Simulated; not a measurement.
## Charge state −1 of B_N in AlN (F-43m)

One charge state (−1) of a substitutional impurity in AlN (F-43m), run in a cell of 54 host atoms with 1 N taken out and 1 B put in.

Main program and level: unnamed code; plane-wave PAW DFT, r2SCAN; relaxation and single points of a defect supercell at fixed charge in a uniform background.

## 1. Set-up

The cell holds 54 atoms: 27 Al, 26 N and 1 B. Its edges and angles: a = 9.269 Å, b = 9.269 Å, c = 9.269 Å, α = 60.0°, β = 60.0°, γ = 60.0°. It derives from AlN (space group F-43m). Nearest the centre at fractional (0.417, 0.417, 0.417): B28 at 0.00 Å, Al29 at 1.89 Å, Al45 at 1.89 Å, Al33 at 1.89 Å, Al27 at 1.89 Å, N30 at 3.09 Å, N24 at 3.09 Å, N12 at 3.09 Å. The cell carries charge −1.

Structure file:

```xyz
54
Lattice="0.0000 6.5542 6.5542 6.5542 0.0000 6.5542 6.5542 6.5542 0.0000" Properties=species:S:1:pos:R:3 pbc="T T T"
Al    0.0000    0.0000    0.0000
N     1.0924    1.0924    1.0924
Al    2.1847    2.1847    0.0000
N     3.2771    3.2771    1.0924
Al    4.3695    4.3695    0.0000
N     5.4618    5.4618    1.0924
Al    2.1847    0.0000    2.1847
N     3.2771    1.0924    3.2771
Al    4.3695    2.1847    2.1847
N     5.4618    3.2771    3.2771
Al    6.5542    4.3695    2.1847
N     7.6466    5.4618    3.2771
Al    4.3695    0.0000    4.3695
N     5.4618    1.0924    5.4618
Al    6.5542    2.1847    4.3695
N     7.6466    3.2771    5.4618
Al    8.7389    4.3695    4.3695
N     9.8313    5.4618    5.4618
Al    0.0000    2.1847    2.1847
N     1.0924    3.2771    3.2771
Al    2.1847    4.3695    2.1847
N     3.2771    5.4618    3.2771
Al    4.3695    6.5542    2.1847
N     5.4618    7.6466    3.2771
Al    2.1847    2.1847    4.3695
N     3.2771    3.2771    5.4618
Al    4.3695    4.3695    4.3695
B     5.4618    5.4618    5.4618
Al    6.5542    6.5542    4.3695
N     7.6466    7.6466    5.4618
Al    4.3695    2.1847    6.5542
N     5.4618    3.2771    7.6466
Al    6.5542    4.3695    6.5542
N     7.6466    5.4618    7.6466
Al    8.7389    6.5542    6.5542
N     9.8313    7.6466    7.6466
Al    0.0000    4.3695    4.3695
N     1.0924    5.4618    5.4618
Al    2.1847    6.5542    4.3695
N     3.2771    7.6466    5.4618
Al    4.3695    8.7389    4.3695
N     5.4618    9.8313    5.4618
Al    2.1847    4.3695    6.5542
N     3.2771    5.4618    7.6466
Al    4.3695    6.5542    6.5542
N     5.4618    7.6466    7.6466
Al    6.5542    8.7389    6.5542
N     7.6466    9.8313    7.6466
Al    4.3695    4.3695    8.7389
N     5.4618    5.4618    9.8313
Al    6.5542    6.5542    8.7389
N     7.6466    7.6466    9.8313
Al    8.7389    8.7389    8.7389
N     9.8313    9.8313    9.8313
```

Known beforehand: the electronic dielectric constant, 4.64, and the static one, 8.51, computed on the host (DFPT, PBEsol, on the r2SCAN cell), and a cell off the functional's own equilibrium shifts the ionic part.

The cell's shortest repeat is 9.3 Å.

The run is spin-polarised, with the moment locked to 1 μB.

## 2. Relaxation, r2SCAN

Each atom starts 0.05 Å or so off its site in a random direction: a symmetric start keeps its symmetry, and would miss off-centre moves and Jahn–Teller distortions. Forces are taken at one point at (¼, ¼, ¼). The cell holds 1 electron more than the neutral one, with a uniform background that keeps it neutral on the whole. The electron count is odd, so at least one spin is unpaired; this run locks the moment at 1 μB.

qm1_M1.relax/input.yaml reads:

```yaml
crystal:
  lattice:
    - [0.0, 6.55418986, 6.55418986]
    - [6.55418986, 0.0, 6.55418986]
    - [6.55418986, 6.55418986, 0.0]
  atoms:
    - { symbol: Al, position: [0.0, 0.0, 0.0] }
    - { symbol: "N", position: [0.08333333, 0.08333333, 0.08333333] }
    - { symbol: Al, position: [0.0, 0.0, 0.33333333] }
    - { symbol: "N", position: [0.08333333, 0.08333333, 0.41666667] }
    - { symbol: Al, position: [0.0, 0.0, 0.66666667] }
    - { symbol: "N", position: [0.08333333, 0.08333333, 0.75] }
    - { symbol: Al, position: [0.0, 0.33333333, 0.0] }
    - { symbol: "N", position: [0.08333333, 0.41666667, 0.08333333] }
    - { symbol: Al, position: [0.0, 0.33333333, 0.33333333] }
    - { symbol: "N", position: [0.08333333, 0.41666667, 0.41666667] }
    - { symbol: Al, position: [0.0, 0.33333333, 0.66666667] }
    - { symbol: "N", position: [0.08333333, 0.41666667, 0.75] }
    - { symbol: Al, position: [0.0, 0.66666667, 0.0] }
    - { symbol: "N", position: [0.08333333, 0.75, 0.08333333] }
    - { symbol: Al, position: [0.0, 0.66666667, 0.33333333] }
    - { symbol: "N", position: [0.08333333, 0.75, 0.41666667] }
    - { symbol: Al, position: [0.0, 0.66666667, 0.66666667] }
    - { symbol: "N", position: [0.08333333, 0.75, 0.75] }
    - { symbol: Al, position: [0.33333333, 0.0, 0.0] }
    - { symbol: "N", position: [0.41666667, 0.08333333, 0.08333333] }
    - { symbol: Al, position: [0.33333333, 0.0, 0.33333333] }
    - { symbol: "N", position: [0.41666667, 0.08333333, 0.41666667] }
    - { symbol: Al, position: [0.33333333, 0.0, 0.66666667] }
    - { symbol: "N", position: [0.41666667, 0.08333333, 0.75] }
    - { symbol: Al, position: [0.33333333, 0.33333333, 0.0] }
    - { symbol: "N", position: [0.41666667, 0.41666667, 0.08333333] }
    - { symbol: Al, position: [0.33333333, 0.33333333, 0.33333333] }
    - { symbol: B, position: [0.41666667, 0.41666667, 0.41666667] }
    - { symbol: Al, position: [0.33333333, 0.33333333, 0.66666667] }
    - { symbol: "N", position: [0.41666667, 0.41666667, 0.75] }
    - { symbol: Al, position: [0.33333333, 0.66666667, 0.0] }
    - { symbol: "N", position: [0.41666667, 0.75, 0.08333333] }
    - { symbol: Al, position: [0.33333333, 0.66666667, 0.33333333] }
    - { symbol: "N", position: [0.41666667, 0.75, 0.41666667] }
    - { symbol: Al, position: [0.33333333, 0.66666667, 0.66666667] }
    - { symbol: "N", position: [0.41666667, 0.75, 0.75] }
    - { symbol: Al, position: [0.66666667, 0.0, 0.0] }
    - { symbol: "N", position: [0.75, 0.08333333, 0.08333333] }
    - { symbol: Al, position: [0.66666667, 0.0, 0.33333333] }
    - { symbol: "N", position: [0.75, 0.08333333, 0.41666667] }
    - { symbol: Al, position: [0.66666667, 0.0, 0.66666667] }
    - { symbol: "N", position: [0.75, 0.08333333, 0.75] }
    - { symbol: Al, position: [0.66666667, 0.33333333, 0.0] }
    - { symbol: "N", position: [0.75, 0.41666667, 0.08333333] }
    - { symbol: Al, position: [0.66666667, 0.33333333, 0.33333333] }
    - { symbol: "N", position: [0.75, 0.41666667, 0.41666667] }
    - { symbol: Al, position: [0.66666667, 0.33333333, 0.66666667] }
    - { symbol: "N", position: [0.75, 0.41666667, 0.75] }
    - { symbol: Al, position: [0.66666667, 0.66666667, 0.0] }
    - { symbol: "N", position: [0.75, 0.75, 0.08333333] }
    - { symbol: Al, position: [0.66666667, 0.66666667, 0.33333333] }
    - { symbol: "N", position: [0.75, 0.75, 0.41666667] }
    - { symbol: Al, position: [0.66666667, 0.66666667, 0.66666667] }
    - { symbol: "N", position: [0.75, 0.75, 0.75] }
  host:
    repeats: [3, 3, 3]
    atoms:
      - { symbol: Al, position: [0.0, 0.0, 0.0] }
      - { symbol: "N", position: [0.25, 0.25, 0.25] }
total_charge: -1
basis:
  ecutwfc: 500
  xc_grid: 2
hamiltonian:
  xc: r2scan
  pseudopotentials: { kind: paw, paw: { folder: soft_1 } }
kpoints:
  mp_grid: { grid: [1, 1, 1], shift: [0.25, 0.25, 0.25] }
magnetization:
  spin_polarized: true
  initial_magnetization: 1
  spin_locking: { lock_magnetization: hard }
scf:
  occupations: { method: fixed }
  max_iter: 80
output:
  forces: true
  charged_corrections:
    epsilon: 4.64
    static_epsilon: 8.51
    defect_position: [0.416667, 0.416667, 0.416667]
relax:
  f_tol: 0.02
  max_steps: 80
  random_displacement: { amplitude: 0.05, seed: 5334 }
checkpoint:
  write: "../qm1_M1.relax.run"
  compress: false
  write_wavefunctions: true
  write_every: 100000
```

The run is started by

```console
$ dft run input.yaml --threads 4 --pin off --max-ram 7536MiB --backend cpu --events-out ev --progress --plain --runs-dir out
```

Numbers of over 12 decimals in the logs are rounded to 6 here.

Output:

```text
[... repeated set-up lines and file paths are left out, and long positions are rounded to six places ...]
Warning: This run holds its total moment fixed (magnetization.spin_locking.lock_magnetization: hard) and mixes its density by anderson or broyden (scf.mixing.algorithm, typed or taken by auto). [...]
Engine: dft, aarch64-unknown-linux-gnu
Pseudopotentials: kind: paw
Pseudopotential: Al, paw, valence charge 3, recommended cutoff 500 eV (meta_gga), soft_1/Al.paw
Pseudopotential: N, paw, valence charge 5, recommended cutoff 500 eV (meta_gga), soft_1/N.paw
Pseudopotential: B, paw, valence charge 3, recommended cutoff 500 eV (meta_gga), soft_1/B.paw
Functional definition: r2SCAN
  parameter k0 = 0.174
  parameter k1 = 0.065
  parameter a1 = 4.9479
  exchange = r2scan_x(k0 = k0, k1 = k1, a1 = a1)
  correlation = r2scan_c
Crystal: 54 atoms, lattice volume = 563.102 Å³
Basis set: ecut = 500 eV, 14331 PW (Γ), exchange–correlation on 144×144×144 points (8 copies of the dense FFT grid, shifted against one another)
Bands: 162, of which v1, the nominal top of the filled ones, is band 108 counted from 1 (107 counted from 0)
Symmetry: 1 space group operations
k-points: 1
Non-local potential: Al, projectors of the file, l = 0: 2, l = 1: 2, l = 2: 1
Non-local potential: N, projectors of the file, l = 0: 2, l = 1: 2, l = 2: 1
Non-local potential: B, projectors of the file, l = 0: 2, l = 1: 2, l = 2: 1
PAW form: soft (Blöchl's): semilocal exchange-correlation on the pseudo side does not see the compensation charge
PAW frozen core: Al, regenerated for the run's functional (the file was generated under x = pbe(κ = 0.804, μ = 0.219515), c = pbe(β = 0.066725))
PAW frozen core: N, regenerated for the run's functional (the file was generated under x = pbe(κ = 0.804, μ = 0.219515), c = pbe(β = 0.066725))
PAW frozen core: B, regenerated for the run's functional (the file was generated under x = pbe(κ = 0.804, μ = 0.219515), c = pbe(β = 0.066725))
PAW one-centre angular grid: Al, 302 points (default); XC on 160 Gauss nodes
PAW one-centre angular grid: N, 302 points (default); XC on 160 Gauss nodes
PAW one-centre angular grid: B, 302 points (default); XC on 223 of its mesh's 2233 points in the sphere
Initial density: superposition of atomic densities (chi_scale 0.1, normalization cell, long waves kept (reshape's long-wave potential 0.20 eV rms))
Starting moments: Σ|m| = 1 μB on 54 of 54 sites
Initial wavefunctions: pseudopotential atomic-orbital guess
Functional: x = r2scan, c = r2scan; τ floored in thin density (d = 2e-4 eV/Å³)
SCF iter   1: F=—  HF=-24847.048780 eV  |F-HF|=—  |Δ(HF+E_count)|=         —  Δρ=6.60e-2 (↑6.60e-2 ↓6.45e-2)  dr2=1.28e2  dr2_τ=3.53e0  dr2_m=1.17e-1  M=1.000 μB ∫|m|=1.010 μB  β_m=1.20  ethr=3.10e-3  ⟨swp⟩=5.0  Hψ=1068  notcnv=0  defer=102
preconditioner: auto → Resta (q_TF=auto, 2.324 Å⁻¹)  ε∞=3.3  [insulator: Δε(μ)=0.224 eV  Ē_g=15.029 eV  n_scr=112 (ndim 8)  ℏωp=22.9 eV  f_vac=0.000  ε∞_Penn≈3.3]
spin=Collinear: Resta preconditioning applied to the charge; magnetization (m = ρ↑ − ρ↓) channel mixes plain (no charge-response kernel on spin).
SCF iter   2: F=—  HF=-24823.262457 eV  |F-HF|=—  |Δ(HF+E_count)|=    2.38e1  Δρ=3.54e-2 (↑3.53e-2 ↓3.54e-2)  dr2=3.80e1  dr2_τ=2.43e-1  dr2_m=2.15e-2  M=1.000 μB ∫|m|=1.176 μB  β_m=1.20  ethr=3.10e-3  ⟨swp⟩=3.0  Hψ=571  notcnv=0  defer=102  κ⁻¹=1.0e0(r=1)
SCF iter   3: F=—  HF=-24818.368312 eV  |F-HF|=—  |Δ(HF+E_count)|=    4.89e0  Δρ=1.74e-2 (↑1.73e-2 ↓1.74e-2)  dr2=4.50e0  dr2_τ=4.57e-2  dr2_m=1.19e-2  M=1.000 μB ∫|m|=1.260 μB  β_m=1.20  ethr=3.10e-3  ⟨swp⟩=3.0  Hψ=569  notcnv=0  defer=102  κ⁻¹=6.3e-2(r=2)
SCF iter   4: F=—  HF=-24818.799634 eV  |F-HF|=—  |Δ(HF+E_count)|=   4.31e-1  Δρ=1.14e-2 (↑1.14e-2 ↓1.14e-2)  dr2=1.51e0  dr2_τ=2.15e-2  dr2_m=3.48e-4  M=1.000 μB ∫|m|=1.206 μB  β_m=1.20  ethr=2.09e-3  ⟨swp⟩=2.0  Hψ=350  notcnv=0  defer=104  κ⁻¹=7.7e-3(r=3)
SCF iter   5: F=—  HF=-24818.930362 eV  |F-HF|=—  |Δ(HF+E_count)|=   1.31e-1  Δρ=2.41e-3 (↑2.22e-3 ↓2.41e-3)  dr2=1.01e-1  dr2_τ=1.18e-3  dr2_m=1.10e-3  M=1.000 μB ∫|m|=1.178 μB  β_m=1.20  ethr=7.01e-4  ⟨swp⟩=2.0  Hψ=394  notcnv=0  defer=102  κ⁻¹=4.3e-4(r=4)
SCF iter   6: F=—  HF=-24818.943325 eV  |F-HF|=—  |Δ(HF+E_count)|=   1.30e-2  Δρ=8.70e-4 (↑8.49e-4 ↓8.70e-4)  dr2=1.41e-2  dr2_τ=1.32e-4  dr2_m=2.14e-4  M=1.000 μB ∫|m|=1.189 μB  β_m=1.20  ethr=4.71e-5  ⟨swp⟩=2.0  Hψ=507  notcnv=0  defer=105  κ⁻¹=1.7e-4(r=5)
SCF iter   7: F=—  HF=-24818.946022 eV  |F-HF|=—  |Δ(HF+E_count)|=   2.70e-3  Δρ=4.42e-4 (↑4.21e-4 ↓4.42e-4)  dr2=2.10e-3  dr2_τ=3.33e-5  dr2_m=4.23e-5  M=1.000 μB ∫|m|=1.186 μB  β_m=1.20  ethr=6.55e-6  ⟨swp⟩=2.0  Hψ=391  notcnv=0  defer=105  κ⁻¹=2.4e-5(r=6)
SCF iter   8: F=—  HF=-24818.946387 eV  |F-HF|=—  |Δ(HF+E_count)|=   3.65e-4  Δρ=2.62e-4 (↑2.58e-4 ↓2.62e-4)  dr2=9.26e-4  dr2_τ=1.16e-5  dr2_m=6.50e-6  M=1.000 μB ∫|m|=1.183 μB  β_m=1.20  ethr=9.76e-7  ⟨swp⟩=2.0  Hψ=391  notcnv=0  defer=105  κ⁻¹=4.1e-6(r=7)
SCF iter   9: F=—  HF=-24818.946710 eV  |F-HF|=—  |Δ(HF+E_count)|=   3.23e-4  Δρ=8.12e-5 (↑7.62e-5 ↓8.12e-5)  dr2=1.38e-4  dr2_τ=7.90e-7  dr2_m=1.19e-6  M=1.000 μB ∫|m|=1.182 μB  β_m=1.20  ethr=4.31e-7  ⟨swp⟩=2.0  Hψ=391  notcnv=0  defer=105  κ⁻¹=5.3e-7(r=8)
[...]
relax step   8: F+E_penalty+E_count = -24820.68515088 eV  Δ(F+E_penalty+E_count) = -7.763e-4 eV  max|allowed force component| = 2.415e-2 eV/Å  Δτ_max = 0.0105 Å  (9 SCF iters, accepted)
[...]
relax step   9: F+E_penalty+E_count = -24820.68550602 eV  Δ(F+E_penalty+E_count) = -3.551e-4 eV  max|allowed force component| = 1.402e-2 eV/Å  Δτ_max = 0.0078 Å  (9 SCF iters, accepted)
NSCF: frozen V_eff on 1 k-points
the band table was solved once a step of the walk had ended and its energy, with any forces and stress, was formed, with the checks that follow a solve (1878 applications of the Hamiltonian). They found nothing against the state; [...]
iter 1 solved again at ethr=5.75e-12 eV; its pass at ethr=3.10e-3 eV (dr2=1.24e-8 eV) is discarded
SCF iter   1: F=—  HF=-24820.685506 eV  |F-HF|=—  |Δ(HF+E_count)|=         —  Δρ=9.06e-7 (↑9.06e-7 ↓8.89e-7)  dr2=1.23e-8  dr2_τ=9.49e-11  dr2_m=1.63e-10  M=1.000 μB ∫|m|=1.212 μB  β_m=1.20  ethr=5.75e-12  ⟨swp⟩=1.0  Hψ=906  notcnv=0
SCF iter   2: F=-24820.685506 eV  HF=-24820.685506 eV  |F-HF|=2.17e-9  |Δ(HF+E_count)|=   2.41e-9  Δρ=6.53e-7 (↑6.53e-7 ↓6.43e-7)  dr2=6.68e-9  dr2_τ=4.27e-11  dr2_m=9.90e-12  M=1.000 μB ∫|m|=1.212 μB  ethr=5.74e-12  ⟨swp⟩=3.0  Hψ=549  notcnv=0
SCF 10 converged in 2 iterations: F = -24820.685506 eV  dr2 = 6.68e-9
NSCF: frozen V_eff on 1 k-points
the band table was solved once a step of the walk had ended and its energy, with any forces and stress, was formed, with the checks that follow a solve (1258 applications of the Hamiltonian). They found nothing against the state; [...]
SCF converged after 2 iterations
Stability not checked: this state was not tested for a lower state beside it, because the mixer in use, unlike msr1, does not test its closes by its own steps (another_mixer; see scf.mixing.algorithm and scf.lower_state_search)
Magnetization: 1.0000 μB (108.0000 up, 107.0000 down)
Absolute magnetization: 1.2157 μB (∫|ρ↑−ρ↓|, with the PAW one-centre terms)
Spin contamination: 0.0098 ħ² per cell (⟨S²⟩ above its minimum at these occupations)
Per-site moments (μB) at R_I (Å): [(-1.134498000316835e-5, 0.780161), (-0.000957148, 0.778601), (0.00144975, 0.769608), [... 51 left out ...]
Free energy (F): -24820.685506 eV
Harris-Foulkes:  -24820.685506 eV  (|F-HF|=2.17e-9)
Internal energy: -24820.685506 eV  (E = F + TS)
E sigma→0 (E₀):  -24820.685506 eV
Fermi energy:    8.948756 (↑ 8.789342, ↓ 8.948756) eV
--- Per-component energies (eV) ---
  E_band       = 332.711619
  E_kinetic    = 4210.589204
  E_local      = -5561.902783  (includes V_loc(G=0)·N_el)
  E_nonlocal   = 1155.585157
  E_hartree    = 2083.595284
  E_xc         = -2584.351830
  E_vxc        = -3155.877644  (∫ρ·V_xc dr)
  E_paw        = -16288.088406  (= ΣΔE_a)
  E_vpaw       = -649.916370  (= ΣTr[D̂ρ^β])
  E_aug_tail   = -0.000158  (compensation charges beyond the density's cutoff)
  E_vtau       = 167.043650  (kinetic-family band-sum trace: ∫τ·v_τ [+ j·A + Jᵃ·Aᵃ] dr)
  E_ewald      = -7833.701927
  E_core_change = -2.410046  (= ΣΔE_core)
  E_smearing   = -0.000000  (= −TS)
  E_closure    = -0.000000  (closes the sum)
  E_deformation_potential = -17.244587  (in the stress; not in F)
  Σ components = -24820.685506   (vs F -24820.685506, Δ=0.00e0)
--- Forces (eV/Å), atoms counted from 1 ---
  atom   1  Al    -0.00059172    -0.00069176     0.00000886
  atom   2  N      0.00017303    -0.00086610     0.00010279
  [... 9 atoms left out ...]
  atom  12  N     -0.00404452    -0.00061325     0.00026626
  [... 3 atoms left out ...]
  atom  16  N      0.00113808    -0.00227895     0.00353220
  [... 10 atoms left out ...]
  atom  27  Al    -0.00108402     0.00306174    -0.00753787
  atom  28  B      0.00403034    -0.00932767     0.01394082
  atom  29  Al    -0.00439551     0.00414326    -0.00408607
  atom  30  N     -0.00414377    -0.00443342    -0.00125971
  [... 2 atoms left out ...]
  atom  33  Al     0.00321060     0.00136905    -0.00750517
  atom  34  N      0.00609128     0.00185989     0.00888610
  [... 10 atoms left out ...]
  atom  45  Al    -0.00564517     0.00995210    -0.00773848
  atom  46  N      0.00130417    -0.00089160    -0.00143033
  [... 8 atoms left out ...]
  max |Σ_I F_I| component: 7.17e-3 eV/Å
--- Charged-cell corrections in eV (Makov–Payne, q = -1.000 e, ε = 8.510) ---
  F (periodic)     = -24820.685506  (uncorrected; the corrections below are reported, never added to it)
  E_corr1          = +0.295917  (monopole, q²α_M/2εL)
  F Makov-Payne    = -24820.389589  (F + E_corr1; no measured alignment; for a localised charge, not one spread in a band: unchecked)
  no potential alignment in this run, which stands beside a crystal: run the host's input off dft write-host-input, and read the two finished runs by dft place-levels (neither reads a slab, a wire or a sheet, whose cell leaves a vacuum)
--- Band table (eV) ---
  k-point 0 ↑: bands = ["-8.9726", "-8.2396", "-7.8522", "-7.8394", [... 154 left out ...] "18.0562", "18.3941", "18.6989", "18.7025"]
  k-point 0 ↓: bands = ["-8.9627", "-8.2282", "-7.8400", "-7.8213", [... 154 left out ...] "18.1423", "18.4300", "18.7172", "18.7222"]
--- Relaxed structure (9 steps of the walk, 8 accepted, 0 SCFs on fresh bases) ---
  F+E_penalty+E_count = -24820.68550602 eV   max|allowed force component| = 1.402e-2 eV/Å
  atoms:
    - { symbol: Al, position: [0.000154, -0.000996, -0.000761] }
    - { symbol: N, position: [0.083863, 0.081913, 0.083129] }
    [... 9 atoms left out ...]
    - { symbol: N, position: [0.074526, 0.417352, 0.756241] }
    [... 3 atoms left out ...]
    - { symbol: N, position: [0.083161, 0.750834, 0.415710] }
    [... 10 atoms left out ...]
    - { symbol: Al, position: [0.332183, 0.323287, 0.331225] }
    - { symbol: B, position: [0.417853, 0.408472, 0.417976] }
    - { symbol: Al, position: [0.322717, 0.335072, 0.675779] }
    - { symbol: N, position: [0.415756, 0.415532, 0.754950] }
    [... 2 atoms left out ...]
    - { symbol: Al, position: [0.336706, 0.669726, 0.335154] }
    - { symbol: N, position: [0.418918, 0.753055, 0.417933] }
    [... 10 atoms left out ...]
    - { symbol: Al, position: [0.675920, 0.335649, 0.321879] }
    - { symbol: N, position: [0.755500, 0.415629, 0.414921] }
    [... 8 atoms left out ...]
```

Elapsed: 3.1 min, on 4 threads of Arm Neoverse V1, shared host; peak memory 1.8 GiB; 12 min of CPU time.

Step by step:

| step | energy less that of the first step (eV) | largest force component (eV/Å) |
| --- | --- | --- |
| 1 | 0.0000 | 1.8618 |
| 2 | -1.2876 | 0.9720 |
| 3 | -1.6969 | 0.4510 |
| 4 | -1.4046 | 1.2513 |
| 5 | -1.7334 | 0.0910 |
| 6 | -1.7370 | 0.0430 |
| 7 | -1.7377 | 0.0315 |
| 8 | -1.7384 | 0.0242 |
| 9 | -1.7388 | 0.0140 |

Relaxation step 4 was tried and not accepted.

The atoms that moved most (Å, from the sites as typed, ahead of the random displacement, the mean shift of all atoms taken out):

| atom | dx | dy | dz | length |
| --- | --- | --- | --- | --- |
| Al27 | -0.068 | -0.020 | -0.068 | 0.098 |
| Al29 | 0.082 | -0.008 | -0.053 | 0.098 |
| Al45 | -0.049 | -0.013 | 0.081 | 0.096 |
| N12 | 0.057 | -0.015 | -0.048 | 0.076 |
| N22 | -0.052 | 0.011 | -0.051 | 0.074 |
| Al33 | 0.043 | 0.036 | 0.048 | 0.074 |
| N44 | -0.046 | -0.016 | 0.054 | 0.073 |
| N34 | 0.040 | 0.025 | 0.040 | 0.062 |

The largest force component ends at 0.0140 eV/Å, within the tolerance of 0.02 eV/Å. The energy fell by 1.74 eV, counted from the randomly displaced start.

Neighbours of B28 at the end:

| atom | distance (Å) |
| --- | --- |
| Al27 | 1.950 |
| Al29 | 1.954 |
| Al45 | 1.956 |
| Al33 | 1.979 |
| N24 | 3.079 |
| N40 | 3.080 |
| N22 | 3.110 |
| N10 | 3.121 |
| N26 | 3.126 |
| N16 | 3.138 |
| N32 | 3.144 |
| N30 | 3.147 |
| N46 | 3.149 |
| N12 | 3.160 |
| N44 | 3.166 |

[end of part 1 of 2]

[Logs are printed without paths, hosts, clocks, repeated set-up lines and the standing remarks that a program may print on its own settings, such as how far it seeks lower states.]

[Hosts, paths, dates, database ids (printed as entryN), source tags and the programs' standing remarks are cut or masked in the printed files.]

[A defect's name tells the site on which it was built; relaxed atoms can leave that site.]

[For some hosts the program warned that the k-mesh of the response run may be too coarse for force constants and the static dielectric constant; such warnings are not shown here.]
